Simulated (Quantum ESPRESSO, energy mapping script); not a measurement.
# MnSe: exchange couplings from total energies

Aim: the exchange couplings of MnSe from the energies of a few collinear orders, and the ordering temperature that they give.

Method: PBE with U = 3 eV on Mn d, ortho-atomic projectors; plane waves, U on orthogonalised atomic orbitals unless named otherwise, collinear spin, no spin–orbit coupling, in Quantum ESPRESSO 7.5.

**What experiment says.**

“Structural and Magnetic Phase Transitions in MnTe-MnSe solid solutions” (2014, arxiv:1410.6562) quotes from earlier work for MnSe, NaCl-type cubic (powder): ordering temperature (Neel temperature of cubic phase) about 130 K [literature value; sample partly (30%) converted to NiAs phase below about 270 K, stacking …].

The database entry behind the starting cell differs from later determinations by our own check (about 0.4 % short), so it need not match the best structure at ambient conditions.

### Step 1. The structure

Symmetry: Fm-3m, No. 225, cubic system. The conventional cell has a = 5.440 Å, b = 5.440 Å, c = 5.440 Å, α = 90.00°, β = 90.00°, γ = 90.00°. Mn has 6 Se at 2.72 Å nearest. Nearest to Se lie 6 Mn at 2.72 Å. Farther neighbours and most contacts between anions are not listed.

A Hubbard U penalises fractional filling of the shell. It raises the cost of virtual hops to the neighbours, so couplings that rest on such hops usually weaken. These runs use Quantum ESPRESSO.

### Step 2. Order 1: parallel, cell A of 4 atoms

Each cell gets its own parallel run on the same mesh, so that most of the mesh error cancels in the differences.

The potential files are GBRV's for PBE; pw.x takes the functional from them.

Input file pw.in:

```
&control
  calculation = 'scf'
  prefix = 'pw'
  outdir = './tmp/'
  pseudo_dir = './pseudo/'
  verbosity = 'low'
/
&system
  ibrav = 0
  nat = 4
  ntyp = 2
  ecutwfc = 45
  ecutrho = 360
  nbnd = 38
  occupations = 'smearing'
  smearing = 'fd'
  degauss = 0.00367493
  nspin = 2
  starting_magnetization(1) = 0.3000
/
&electrons
  conv_thr = 1.0e-08
  electron_maxstep = 120
  mixing_beta = 0.3
  mixing_mode = 'plain'
/
ATOMIC_SPECIES
  Mn 54.9380 Mn.upf
  Se 78.9710 Se.upf
CELL_PARAMETERS angstrom
  0.00000000 -2.72000000 -2.72000000
  -2.72000000 0.00000000 -2.72000000
  2.72000000 2.72000000 -5.44000000
ATOMIC_POSITIONS crystal
  Mn 0.50000000 0.50000000 0.50000000
  Mn 0.00000000 0.00000000 0.00000000
  Se 0.75000000 0.75000000 0.75000000
  Se 0.25000000 0.25000000 0.25000000
K_POINTS automatic
  6 6 6 0 0 0
HUBBARD {ortho-atomic}
U Mn-3d 3
```

The run is started by

```console
$ OMP_NUM_THREADS=1 mpirun -n 4 pw.x -nk 4 -in pw.in > pw.out
```

The log of the run:

```text
Program PWSCF v.7.5 starts
[...]
unit-cell volume          =     543.2044 (a.u.)^3
     number of atoms/cell      =            4
[...]
number of electrons       =        42.00
     number of Kohn-Sham states=           38
     kinetic-energy cutoff     =      45.0000  Ry
     charge density cutoff     =     360.0000  Ry
     scf convergence threshold =      1.0E-08
[...]
Exchange-correlation= SLA  PW   PBE  PBE
[...]
Hubbard projectors: ortho-atomic
     Hubbard parameters of DFT+U (Dudarev formulation) in eV:
[...]
atomic species   magnetization
[...]
12 Sym. Ops., with inversion, found
[...]
number of k points=    32  Fermi-Dirac smearing, width (Ry)=  0.0037
[...]
Number of occupied Hubbard levels =   10.0000
     Atomic wfc used for Hubbard projectors are orthogonalized
[...]
iteration #  1     ecut=    45.00 Ry     beta= 0.30
[...]
Number of occupied Hubbard levels =    9.9990
     total energy              =    -509.44851043 Ry
     estimated scf accuracy    <       0.96069613 Ry
     total magnetization       =    10.00 Bohr mag/cell
     absolute magnetization    =    10.00 Bohr mag/cell
     iteration #  2     ecut=    45.00 Ry     beta= 0.30
[...]
total energy              =    -509.62227208 Ry
     estimated scf accuracy    <       0.03851950 Ry
     total magnetization       =    10.00 Bohr mag/cell
     absolute magnetization    =    10.00 Bohr mag/cell
     iteration #  3     ecut=    45.00 Ry     beta= 0.30
[...]
total energy              =    -509.63654989 Ry
     estimated scf accuracy    <       0.01702655 Ry
     total magnetization       =    10.00 Bohr mag/cell
     absolute magnetization    =    10.00 Bohr mag/cell
     iteration #  4     ecut=    45.00 Ry     beta= 0.30
[...]
total energy              =    -509.63811890 Ry
     estimated scf accuracy    <       0.00278711 Ry
     total magnetization       =    10.00 Bohr mag/cell
     absolute magnetization    =    10.00 Bohr mag/cell
     iteration #  5     ecut=    45.00 Ry     beta= 0.30
[...]
total energy              =    -509.63810386 Ry
     estimated scf accuracy    <       0.00058286 Ry
     total magnetization       =    10.00 Bohr mag/cell
     absolute magnetization    =    10.00 Bohr mag/cell
     iteration #  6     ecut=    45.00 Ry     beta= 0.30
[...]
total energy              =    -509.63836264 Ry
     estimated scf accuracy    <       0.00014986 Ry
     total magnetization       =    10.00 Bohr mag/cell
     absolute magnetization    =    10.00 Bohr mag/cell
     iteration #  7     ecut=    45.00 Ry     beta= 0.30
[...]
total energy              =    -509.63831974 Ry
     estimated scf accuracy    <       0.00009712 Ry
     total magnetization       =    10.00 Bohr mag/cell
     absolute magnetization    =    10.00 Bohr mag/cell
     iteration #  8     ecut=    45.00 Ry     beta= 0.30
[...]
total energy              =    -509.63834117 Ry
     estimated scf accuracy    <       0.00000028 Ry
     total magnetization       =    10.00 Bohr mag/cell
     absolute magnetization    =    10.00 Bohr mag/cell
     iteration #  9     ecut=    45.00 Ry     beta= 0.30
[...]
total energy              =    -509.63834231 Ry
     estimated scf accuracy    <       0.00000189 Ry
     total magnetization       =    10.00 Bohr mag/cell
     absolute magnetization    =    10.00 Bohr mag/cell
     iteration # 10     ecut=    45.00 Ry     beta= 0.30
[...]
total energy              =    -509.63834272 Ry
     estimated scf accuracy    <       0.00000002 Ry
     total magnetization       =    10.00 Bohr mag/cell
     absolute magnetization    =    10.00 Bohr mag/cell
     iteration # 11     ecut=    45.00 Ry     beta= 0.30
[...]
Magnetic moment per site  (integrated on atomic sphere of radius R)
     atom   1 (R=0.292)  charge= 13.3079  magn=  4.5387
     atom   2 (R=0.292)  charge= 13.3079  magn=  4.5387
     atom   3 (R=0.292)  charge=  4.4097  magn=  0.1050
     atom   4 (R=0.292)  charge=  4.4097  magn=  0.1050
     End of self-consistent calculation
     =================== HUBBARD OCCUPATIONS ===================
     ------------------------ ATOM    1 ------------------------
     Tr[ns(  1)] (up, down, total) =   4.97194  0.29258  5.26452
     Atomic magnetic moment for atom   1 =   4.67935
     SPIN  1
     eigenvalues:
       0.991  0.991  0.997  0.997  0.997
     eigenvectors (columns):
       0.209 -0.978  0.000  0.002  0.000
       0.001 -0.000  0.577 -0.209 -0.789
      -0.001 -0.001  0.577 -0.579  0.575
       0.978  0.209 -0.000 -0.000  0.002
      -0.000  0.002  0.577  0.788  0.214
     occupation matrix ns (before diag.):
       0.991 -0.000 -0.000  0.000  0.000
      -0.000  0.997 -0.000 -0.000 -0.000
      -0.000 -0.000  0.997  0.000 -0.000
[...]
k =-0.1768-0.1768 0.1768 (  2756 PWs)   bands (ev):
[...]
16.3869  16.3869  19.3103  19.3103  19.7062  19.7062
          k =-0.1768 0.0589-0.0589 (  2783 PWs)   bands (ev):
[...]
17.6551  18.1197  18.1695  20.2647  20.3520  20.8999
          k =-0.1179 0.1179-0.1179 (  2771 PWs)   bands (ev):
[...]
17.2540  17.9181  19.0939  19.0940  19.4393  20.1732
          k =-0.0589 0.1768-0.1768 (  2763 PWs)   bands (ev):
[...]
16.6500  17.0452  18.5547  19.7817  20.1343  20.2983
          k =-0.3536-0.1179 0.1179 (  2756 PWs)   bands (ev):
[...]
16.2257  17.2960  18.6733  19.1368  21.2197  21.5258
          k =-0.2946-0.0589 0.0589 (  2757 PWs)   bands (ev):
[...]
16.4080  17.8191  18.3470  19.2696  21.4416  21.4605
          k =-0.2357 0.0000-0.0000 (  2764 PWs)   bands (ev):
[...]
17.3782  17.9113  17.9114  20.2562  21.3345  21.7340
          k =-0.3536 0.1179-0.1179 (  2766 PWs)   bands (ev):
[...]
k =-0.2946 0.1768-0.1768 (  2764 PWs)   bands (ev):
[...]
k =-0.2357 0.2357-0.2357 (  2777 PWs)   bands (ev):
[...]
k =-0.5303-0.0589 0.0589 (  2778 PWs)   bands (ev):
[...]
k =-0.4714-0.0000 0.0000 (  2760 PWs)   bands (ev):
[...]
k =-0.4125 0.0589-0.0589 (  2762 PWs)   bands (ev):
[...]
k = 0.5303-0.1768 0.1768 (  2766 PWs)   bands (ev):
[...]
k = 0.5893-0.1179 0.1179 (  2762 PWs)   bands (ev):
[...]
k = 0.6482-0.0589 0.0589 (  2773 PWs)   bands (ev):
[...]
k = 0.3536-0.3536 0.3536 (  2742 PWs)   bands (ev):
[... cut ...]
[...]
------ SPIN DOWN ----------
          k = 0.0000 0.0000-0.0000 (  2791 PWs)   bands (ev):
[...]
k = 0.0589 0.0589-0.0589 (  2782 PWs)   bands (ev):
[...]
k = 0.1179 0.1179-0.1179 (  2786 PWs)   bands (ev):
[...]
k =-0.1768-0.1768 0.1768 (  2756 PWs)   bands (ev):
[...]
k =-0.1768 0.0589-0.0589 (  2783 PWs)   bands (ev):
[...]
k =-0.1179 0.1179-0.1179 (  2771 PWs)   bands (ev):
[...]
k =-0.0589 0.1768-0.1768 (  2763 PWs)   bands (ev):
[...]
k =-0.3536-0.1179 0.1179 (  2756 PWs)   bands (ev):
[...]
k =-0.2946-0.0589 0.0589 (  2757 PWs)   bands (ev):
[...]
k =-0.2357 0.0000-0.0000 (  2764 PWs)   bands (ev):
[...]
k =-0.3536 0.1179-0.1179 (  2766 PWs)   bands (ev):
[...]
k =-0.2946 0.1768-0.1768 (  2764 PWs)   bands (ev):
[...]
k =-0.2357 0.2357-0.2357 (  2777 PWs)   bands (ev):
[...]
k =-0.5303-0.0589 0.0589 (  2778 PWs)   bands (ev):
[...]
k =-0.4714-0.0000 0.0000 (  2760 PWs)   bands (ev):
[...]
k =-0.4125 0.0589-0.0589 (  2762 PWs)   bands (ev):
[...]
k = 0.5303-0.1768 0.1768 (  2766 PWs)   bands (ev):
[...]
k = 0.5893-0.1179 0.1179 (  2762 PWs)   bands (ev):
[...]
k = 0.6482-0.0589 0.0589 (  2773 PWs)   bands (ev):
[...]
k = 0.3536-0.3536 0.3536 (  2742 PWs)   bands (ev):
[...]
k =-0.2946-0.0589-0.1768 (  2759 PWs)   bands (ev):
[...]
k =-0.2357-0.0000-0.2357 (  2772 PWs)   bands (ev):
[...]
k =-0.4714-0.2357 0.0000 (  2764 PWs)   bands (ev):
[...]
k =-0.4125-0.1768-0.0589 (  2776 PWs)   bands (ev):
[...]
k = 0.5893-0.3536 0.1179 (  2780 PWs)   bands (ev):
[...]
k = 0.6482-0.2946 0.0589 (  2769 PWs)   bands (ev):
[...]
k = 0.7071-0.2357 0.0000 (  2777 PWs)   bands (ev):
[...]
k = 0.4125-0.5303 0.2946 (  2776 PWs)   bands (ev):
[...]
18.9126  20.0064  21.3830  21.9846  22.4946  23.8308
          k = 0.4714-0.4714 0.2357 (  2762 PWs)   bands (ev):
[...]
18.8941  19.9642  21.6549  21.7862  23.3195  23.5664
          k = 0.5303-0.4125 0.1768 (  2769 PWs)   bands (ev):
[...]
18.5433  19.8508  21.3676  21.6364  22.9791  24.3925
          k = 0.4714-0.4714 0.0000 (  2782 PWs)   bands (ev):
[...]
12.3584  12.5212  13.9343  15.3193  15.5287  17.1459  18.0469  18.1014
    18.1959  18.3833  21.1488  21.5082  21.5877  23.3299
          k = 0.5303-0.4125-0.0589 (  2772 PWs)   bands (ev):
   -67.8143 -67.8143 -36.6574 -36.6574 -36.6562 -36.6561 -36.6547 -36.6547
    -3.0785  -3.0785   4.7155   4.7155   5.4969   5.4969   6.7974   6.7974
    11.4737  11.4737  11.7775  11.7776  12.0474  12.0474  12.3019  12.3020
    12.3874  12.3874  14.3900  14.3900  16.5867  16.5867  18.0670  18.0670
    18.2501  18.2501  21.4202  21.4202  22.2310  22.2310
     the Fermi energy is     9.8189 ev
!    total energy              =    -509.63834276 Ry
     estimated scf accuracy    <          1.7E-09 Ry
     smearing contrib. (-TS)   =      -0.00012965 Ry
     internal energy E=F+TS    =    -509.63821311 Ry
     The total energy is F=E-TS. E is the sum of the following terms:
     one-electron contribution =    -280.09839605 Ry
     hartree contribution      =     154.40313142 Ry
     xc contribution           =    -113.03765764 Ry
     ewald contribution        =    -270.97003916 Ry
     Hubbard energy            =       0.06474831 Ry
     total magnetization       =    10.00 Bohr mag/cell
     absolute magnetization    =    10.00 Bohr mag/cell
     convergence has been achieved in  11 iterations
=------------------------------------------------------------------------------=
   JOB DONE.
=------------------------------------------------------------------------------=
```

Wall time 33 s (4 MPI ranks of Arm Neoverse V2, shared host); peak memory 0.67 GiB.

Spin moment in the sphere by atom:

```csv
atom,spin moment in the sphere (μB)
Mn1,4.54
Mn2,4.54
Se3,0.10
Se4,0.10
```

The run ends ferromagnetic.

### Step 3. Run 2 (compensated +−; cell A, 4 atoms)

This order reverses 6 of the 12 neighbours at 3.85 Å, 6 of the 6 neighbours at 5.44 Å and 12 of the 24 neighbours at 6.66 Å, counted for an average magnetic atom.

Changes to pw.in since step 2:

```diff
@@ -10,6 +10,6 @@
   nat = 4
-  ntyp = 2
+  ntyp = 3
   ecutwfc = 45
   ecutrho = 360
-  nbnd = 38
+  nbnd = 33
   occupations = 'smearing'
@@ -19,2 +19,3 @@
   starting_magnetization(1) = 0.3000
+  starting_magnetization(2) = -0.3000
 /
@@ -27,3 +28,4 @@
 ATOMIC_SPECIES
-  Mn 54.9380 Mn.upf
+  Mn1 54.9380 Mn.upf
+  Mn2 54.9380 Mn.upf
   Se 78.9710 Se.upf
@@ -34,4 +36,4 @@
 ATOMIC_POSITIONS crystal
-  Mn 0.50000000 0.50000000 0.50000000
-  Mn 0.00000000 0.00000000 0.00000000
+  Mn1 0.50000000 0.50000000 0.50000000
+  Mn2 0.00000000 0.00000000 0.00000000
   Se 0.75000000 0.75000000 0.75000000
@@ -41,2 +43,3 @@
 HUBBARD {ortho-atomic}
-U Mn-3d 3
+U Mn1-3d 3
+U Mn2-3d 3
```

The log of the run:

```text
[banner, memory and clock lines left out]
Program PWSCF v.7.5 starts
[...]
unit-cell volume          =     543.2044 (a.u.)^3
     number of atoms/cell      =            4
[...]
number of electrons       =        42.00
     number of Kohn-Sham states=           33
     kinetic-energy cutoff     =      45.0000  Ry
     charge density cutoff     =     360.0000  Ry
     scf convergence threshold =      1.0E-08
[...]
Exchange-correlation= SLA  PW   PBE  PBE
[...]
Hubbard projectors: ortho-atomic
     Hubbard parameters of DFT+U (Dudarev formulation) in eV:
[...]
atomic species   magnetization
[...]
12 Sym. Ops., with inversion, found
[...]
number of k points=    32  Fermi-Dirac smearing, width (Ry)=  0.0037
[...]
Number of occupied Hubbard levels =   10.0000
     Atomic wfc used for Hubbard projectors are orthogonalized
[...]
iteration #  1     ecut=    45.00 Ry     beta= 0.30
[...]
Number of occupied Hubbard levels =   10.0589
     total energy              =    -509.45928602 Ry
     estimated scf accuracy    <       0.94369812 Ry
     total magnetization       =     0.00 Bohr mag/cell
     absolute magnetization    =     9.37 Bohr mag/cell
     iteration #  2     ecut=    45.00 Ry     beta= 0.30
[...]
total energy              =    -509.62919918 Ry
     estimated scf accuracy    <       0.03764502 Ry
     total magnetization       =     0.00 Bohr mag/cell
     absolute magnetization    =     9.39 Bohr mag/cell
     iteration #  3     ecut=    45.00 Ry     beta= 0.30
[...]
total energy              =    -509.64510017 Ry
     estimated scf accuracy    <       0.01774681 Ry
     total magnetization       =     0.00 Bohr mag/cell
     absolute magnetization    =     9.37 Bohr mag/cell
[...]
total energy              =    -509.64784396 Ry
[...]
iteration # 12     ecut=    45.00 Ry     beta= 0.30
[...]
total energy              =    -509.64784397 Ry
     estimated scf accuracy    <       0.00000002 Ry
     total magnetization       =     0.00 Bohr mag/cell
     absolute magnetization    =     9.38 Bohr mag/cell
     iteration # 13     ecut=    45.00 Ry     beta= 0.30
[...]
Magnetic moment per site  (integrated on atomic sphere of radius R)
     atom   1 (R=0.292)  charge= 13.3225  magn=  4.4272
     atom   2 (R=0.292)  charge= 13.3224  magn= -4.4272
     atom   3 (R=0.292)  charge=  4.4015  magn= -0.0000
[...]
18.5435
          k = 0.0589 0.0589-0.0589 (  2782 PWs)   bands (ev):
[...]
18.4751
          k = 0.1179 0.1179-0.1179 (  2786 PWs)   bands (ev):
[...]
17.8950
          k =-0.1768-0.1768 0.1768 (  2756 PWs)   bands (ev):
[...]
k =-0.1768 0.0589-0.0589 (  2783 PWs)   bands (ev):
[...]
k =-0.1179 0.1179-0.1179 (  2771 PWs)   bands (ev):
[...]
k =-0.0589 0.1768-0.1768 (  2763 PWs)   bands (ev):
[...]
k =-0.3536-0.1179 0.1179 (  2756 PWs)   bands (ev):
[...]
k =-0.2946-0.0589 0.0589 (  2757 PWs)   bands (ev):
[...]
k = 0.5303-0.1768 0.1768 (  2766 PWs)   bands (ev):
[...]
k = 0.5893-0.1179 0.1179 (  2762 PWs)   bands (ev):
[...]
[... cut ...]
[...]
k = 0.4714-0.4714 0.2357 (  2762 PWs)   bands (ev):
[...]
k = 0.5303-0.4125-0.0589 (  2772 PWs)   bands (ev):
[...]
------ SPIN DOWN ----------
          k = 0.0000 0.0000-0.0000 (  2791 PWs)   bands (ev):
[...]
k = 0.0589 0.0589-0.0589 (  2782 PWs)   bands (ev):
[...]
k = 0.1179 0.1179-0.1179 (  2786 PWs)   bands (ev):
[...]
k =-0.2357 0.2357-0.2357 (  2777 PWs)   bands (ev):
[...]
k =-0.4714-0.0000 0.0000 (  2760 PWs)   bands (ev):
[...]
k =-0.4125 0.0589-0.0589 (  2762 PWs)   bands (ev):
[...]
k =-0.2946-0.0589-0.1768 (  2759 PWs)   bands (ev):
[...]
k =-0.2357-0.0000-0.2357 (  2772 PWs)   bands (ev):
[...]
k =-0.4714-0.2357 0.0000 (  2764 PWs)   bands (ev):
[...]
k =-0.4125-0.1768-0.0589 (  2776 PWs)   bands (ev):
[...]
k = 0.5303-0.4125 0.1768 (  2769 PWs)   bands (ev):
[...]
k = 0.4714-0.4714 0.0000 (  2782 PWs)   bands (ev):
[...]
17.8498
          k = 0.5303-0.4125-0.0589 (  2772 PWs)   bands (ev):
[...]
5.3669   5.8377   6.0837   7.5034   7.8962  11.2511  11.8042  12.0695
    12.0817  12.2737  13.7135  13.7330  15.8985  16.2297  17.5849  17.6120
    17.8748
     the Fermi energy is     9.8369 ev
!    total energy              =    -509.64784399 Ry
     estimated scf accuracy    <          1.6E-10 Ry
     smearing contrib. (-TS)   =      -0.00000000 Ry
     internal energy E=F+TS    =    -509.64784399 Ry
     The total energy is F=E-TS. E is the sum of the following terms:
     one-electron contribution =    -280.36857872 Ry
     hartree contribution      =     154.63359821 Ry
     xc contribution           =    -113.01799688 Ry
     ewald contribution        =    -270.97003916 Ry
     Hubbard energy            =       0.07517256 Ry
     total magnetization       =     0.00 Bohr mag/cell
     absolute magnetization    =     9.38 Bohr mag/cell
     convergence has been achieved in  13 iterations
```

It took 33 s on 4 MPI ranks; peak memory 0.5 GiB; 2.2 min of CPU time.

Spin moment in the sphere by atom:

```csv
atom,spin moment in the sphere (μB)
Mn1,4.43
Mn2,-4.43
Se3,0.00
Se4,0.00
```

The run ends antiferromagnetic, 65.08 meV a magnetic atom below the parallel order of its cell.

### Step 4. Run 3 (parallel; cell B, 4 atoms)

The parallel order again, as the reference for this cell.

This run holds the same structure in another cell (c 6.663 → 5.440 Å, α 73.2 → 90.0°, β 73.2 → 90.0°, γ 60.0 → 90.0°).

Input file pw.in:

```
&control
  calculation = 'scf'
  prefix = 'pw'
  outdir = './tmp/'
  pseudo_dir = './pseudo/'
  verbosity = 'low'
/
&system
  ibrav = 0
  nat = 4
  ntyp = 2
  ecutwfc = 45
  ecutrho = 360
  nbnd = 38
  occupations = 'smearing'
  smearing = 'fd'
  degauss = 0.00367493
  nspin = 2
  starting_magnetization(1) = 0.3000
/
&electrons
  conv_thr = 1.0e-08
  electron_maxstep = 120
  mixing_beta = 0.3
  mixing_mode = 'plain'
/
ATOMIC_SPECIES
  Mn 54.9380 Mn.upf
  Se 78.9710 Se.upf
CELL_PARAMETERS angstrom
  0.00000000 -2.72000000 -2.72000000
  0.00000000 2.72000000 -2.72000000
  5.44000000 0.00000000 0.00000000
ATOMIC_POSITIONS crystal
  Mn 0.50000000 0.50000000 0.50000000
  Mn 0.00000000 0.00000000 0.00000000
  Se 0.50000000 0.50000000 0.00000000
  Se 0.00000000 0.00000000 0.50000000
K_POINTS automatic
  6 6 4 0 0 0
HUBBARD {ortho-atomic}
U Mn-3d 3
```

The log of the run:

```text
[banner, memory and clock lines left out]
Program PWSCF v.7.5 starts
[...]
unit-cell volume          =     543.2044 (a.u.)^3
     number of atoms/cell      =            4
[...]
number of electrons       =        42.00
     number of Kohn-Sham states=           38
     kinetic-energy cutoff     =      45.0000  Ry
     charge density cutoff     =     360.0000  Ry
[...]
The total energy is F=E-TS. E is the sum of the following terms:
     one-electron contribution =    -280.09522045 Ry
     hartree contribution      =     154.39885831 Ry
     xc contribution           =    -113.03668929 Ry
     ewald contribution        =    -270.97003916 Ry
     Hubbard energy            =       0.06475257 Ry
     total magnetization       =    10.00 Bohr mag/cell
     absolute magnetization    =    10.00 Bohr mag/cell
     convergence has been achieved in  11 iterations
[key lines of the parts left out:]
!    total energy              =    -509.63849117 Ry
the Fermi energy is     9.8009 ev
```

Elapsed: 27 s, on 4 MPI ranks; peak memory 0.49 GiB; 1.8 min of CPU time.

The run ends ferromagnetic. For each magnetic atom its energy differs from the parallel run of the first cell by -0.93 meV, an error that one common reference would have brought in.

(Continued in part 2 of 3.)

[Logs and program files are shortened in this print: banners, set-up blocks, solver, clock and traceback lines can be left out without a mark of their own.]

[Logs are printed without paths, hosts, clocks, repeated set-up lines and the standing remarks that a program may print on its own settings, such as how far it seeks lower states.]

[Hosts, paths, dates, database ids (printed as entryN), source tags and the programs' standing remarks are cut or masked in the printed files.]

[Where a cell is said to come from a database of computed structures, the database is the Materials Project.]
